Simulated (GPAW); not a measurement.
# O K edges of TaO2, NaWO3 and KBiO3

How do the cations around the absorber shape the O K edge?

Each spectrum comes from a core-hole supercell calculation (GPAW, LDA, excited-electron core hole (neutral cell), supercells with 5.5 to 7.4 Å between holes, Gaussian full width 0.9 eV up to 4 eV, rising linearly to 3.5 eV at 25 eV, without spin-orbit coupling). Logs are left out.

The database entry behind the starting cell is an old determination (1949), so it need not match the best structure at ambient conditions.

### 1. The absorbers

| crystal | absorber's surroundings | own zero (eV) | rising edge (eV) | first and strongest maxima up to 24 eV above its own zero, eV (height) |
| --- | --- | --- | --- | --- |
| TaO2 (P4_2/mnm) | 1 Ta at 2.02 Å and 2 Ta at 2.09 Å (distorted trigonal planar, site symmetry m2m) | 526.3 | 526.5 | 1.3 eV (1.41), 5.0 eV (2.24), 6.6 eV (2.03) and 10.8 eV (1.22) |
| NaWO3 (Pm-3m) | 2 W at 1.93 Å (linear, site symmetry 4/mmm) | 526.2 | 526.2 | 0.6 eV (1.63), 4.8 eV (1.55), 7.1 eV (2.05) and 11.0 eV (1.58) |
| KBiO3 (Pm-3m) | 2 Bi at 2.14 Å (linear, site symmetry 4/mmm) | 522.6 | 522.9 | 1.0 eV (1.27), 6.5 eV (2.69), 8.3 eV (2.53) and 18.9 eV (1.06) |

The rising edge is the photon energy at which the scaled intensity first reaches 0.6 (total-energy differences, less 8.8 eV, the free-atom term for the hole's spin); it carries a common error. In the free atom LDA prices this hole about 4 eV below PBE, which is itself good to a few eV.

### 2. The spectra

Energy from 522.6 eV, the lowest zero; each curve has a mean of 1 over its first 20 eV:

```
E (eV)  TaO2  NaWO3  KBiO3
 -2.00  0.00   0.00   0.00
 -1.25  0.00   0.00   0.00
 -0.50  0.00   0.00   0.07
  0.25  0.00   0.00   0.55
  1.00  0.00   0.00   1.27
  1.75  0.00   0.00   0.77
  2.50  0.00   0.00   0.31
  3.25  0.10   0.19   0.15
  4.00  0.73   1.45   0.04
  4.75  1.28   1.17   0.19
  5.50  1.15   0.66   1.13
  6.25  0.60   0.34   2.54
  7.00  0.59   0.45   2.45
  7.75  1.32   1.16   2.37
  8.50  2.18   1.54   2.48
  9.25  1.91   1.29   1.74
 10.00  1.94   1.77   1.22
 10.75  1.94   2.05   1.07
 11.50  1.49   1.97   0.89
 12.25  1.17   1.56   0.77
 13.00  1.10   0.97   0.61
 13.75  1.13   1.21   0.38
 14.50  1.21   1.58   0.27
 15.25  1.10   1.37   0.35
 16.00  0.84   0.93   0.54
 16.75  0.65   0.58   0.75
 17.50  0.52   0.39   0.92
 18.25  0.42   0.33   1.02
 19.00  0.36   0.34   1.06
 19.75  0.34   0.36   0.99
 20.50  0.37   0.42   0.82
 21.25  0.45   0.55   0.68
 22.00  0.59   0.73   0.63
 22.75  0.72   0.90   0.66
 23.50  0.78   0.99   0.72
 24.25  0.75   0.97   0.81
 25.00  0.67   0.83   0.94
 25.75  0.59   0.63   1.11
 26.50  0.53   0.46   1.28
 27.25  0.51   0.35   1.41
 28.00  0.51   0.29   1.50
 28.75  0.54   0.27   1.53
 29.50  0.60   0.28   1.51
 30.25  0.71   0.33   1.44
 31.00  0.85   0.41   1.32
 31.75  0.98   0.50   1.19
```

### 3. Reading

After the best relative shift (up to 4 eV allowed) the most alike pair, NaWO3 (Pm-3m) and TaO2 (P4_2/mnm), differs by 27 % r.m.s., the least alike, KBiO3 (Pm-3m) and TaO2 (P4_2/mnm), by 41 %. Between 0 and 20 eV on the axis shown, these two part most near 6.6 eV, where KBiO3 (Pm-3m) is higher by 2.2. The rising edges span 3.6 eV, lowest for KBiO3 (Pm-3m). For TaO2 (P4_2/mnm): a K edge sees empty p states; the first features are O p mixed into the empty d states of the Ta neighbours, and the broad ones above probably into the cations' higher empty bands. For NaWO3 (Pm-3m): a K edge sees empty p states; the first features are O p mixed into the empty d states of the W neighbours, and the broad ones above probably into the cations' higher empty bands. For KBiO3 (Pm-3m): a K edge sees empty p states on the absorber.

 Lifetime broadening is put in by hand, and intensities beyond about 20 eV depend on it. An odd electron count makes a spin-paired run metallic (right for a metal, not for a magnetic or distorted insulator) in NaWO3 (Pm-3m). No gap over 0.35 eV is found on the unit cell's mesh (right for a metal, a fault of the functional for a small-gap or correlated insulator) in TaO2 (P4_2/mnm), NaWO3 (Pm-3m) and KBiO3 (Pm-3m). Some cells keep the holes under 6.5 Å apart, so shapes are probably not fully converged. The structures are entries of the Crystallography Open Database and the Materials Project (computed), used as given.

Wall times in the study that this comes from, which may hold more runs than are used here (GPAW, LDA, cutoff 500 eV), on shared hosts:

| run | formula | atoms | k-mesh | spectrum's k-mesh | empty bands | core hole | hardware | wall time |
| --- | --- | --- | --- | --- | --- | --- | --- | --- |
| SCF | KBiO3 | 5 | 6×6×6 | – | – | – | 4 MPI ranks of Arm Neoverse V2 | 12 s |
| SCF | KBiO3 | 20 | 4×4×4 | – | – | – | 4 MPI ranks of Arm Neoverse V2 | 2.1 min |
| core-level spectrum | KBiO3 | 20 | 4×4×4 | 5×5×5 | 189 | XCH | 4 MPI ranks of Arm Neoverse V2 | 12 min |
| SCF | NaWO3 | 5 | 7×7×7 | – | – | – | 4 MPI ranks of Intel Xeon 6975P-C (Granite Rapids) | 6.1 s |
| SCF | NaWO3 | 10 | 6×6×6 | – | – | – | 4 MPI ranks of Intel Xeon 6975P-C (Granite Rapids) | 26 s |
| core-level spectrum | NaWO3 | 10 | 6×6×6 | 8×8×8 | 82 | XCH | 4 MPI ranks of Intel Xeon 6975P-C (Granite Rapids) | 1.7 min |
| SCF | TaO2 | 6 | 5×5×9 | – | – | – | 4 MPI ranks of Arm Neoverse V2 | 14 s |
| SCF | TaO2 | 24 | 4×4×4 | – | – | – | 4 MPI ranks of Arm Neoverse V2 | 3.5 min |
| core-level spectrum | TaO2 | 24 | 4×4×4 | 6×6×6 | 214 | XCH | 4 MPI ranks of Arm Neoverse V2 | 21 min |

[Logs are printed without paths, hosts, clocks, repeated set-up lines and the standing remarks that a program may print on its own settings, such as how far it seeks lower states.]

[Hosts, paths, dates, database ids (printed as entryN), source tags and the programs' standing remarks are cut or masked in the printed files.]
